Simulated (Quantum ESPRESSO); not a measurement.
Computed results, one entry a study. Some values are withheld and marked by numbers in brackets.

```
! title: SnF4 (I4/mmm): cell and dielectric tensors by ph.x
! method: Quantum ESPRESSO plane-wave DFT, PBEsol, GBRV 1.5 PBEsol potentials; DFPT dielectric tensors, Born charges and zone-centre modes of the host (and 1 further level or step)
! program: Quantum ESPRESSO 7.5
! settings of one run: pp set GBRV 1.5 PBEsol, k points 8x8x8 Gamma-centred, cutoff 544.228 eV, 25 bands, potential files F: f_pbesol_v1.4.uspp.F.UPF, Sn: sn_pbesol_v1.4.uspp.F.UPF, valence F: 7.0, Sn: 14.0 e, potential kinds F: us, Sn: us, cell from relaxed with Quantum ESPRESSO at this level in an earlier run
! cost: 2 runs, 11 min in all on 8 MPI ranks of Intel Xeon Platinum 8488C (Sapphire Rapids), shared host (the runs of this entry)
! electronic dielectric constant, mean: [1]
! static dielectric constant, mean: [2]
! lowest optical mode: 133 cm⁻¹
! highest optical mode without the long-range field: 662 cm⁻¹
CELL_PARAMETERS angstrom
-2.04662 2.04662 3.96370
2.04662 -2.04662 3.96370
2.04662 2.04662 -3.96370
ATOMIC_POSITIONS crystal
Sn 0.00000 0.00000 0.00000
F 0.76110 0.76110 0.00000
F 0.50000 0.00000 0.50000
F 0.00000 0.50000 0.50000
F 0.23890 0.23890 0.00000
```

**Question.** What are the withheld values?

[1] electronic dielectric constant, mean (SnF4 (I4/mmm)): 2.49. The electrons alone screen by 2.49 on average and the ions raise this to 8.60, so the ions give 71 % of the static constant.
[2] static dielectric constant, mean (SnF4 (I4/mmm)): 8.60. The electrons alone screen by 2.49 on average and the ions raise this to 8.60, so the ions give 71 % of the static constant.

[Logs are printed without paths, hosts, clocks, repeated set-up lines and the standing remarks that a program may print on its own settings, such as how far it seeks lower states.]

[Hosts, paths, dates, database ids (printed as entryN), source tags and the programs' standing remarks are cut or masked in the printed files.]
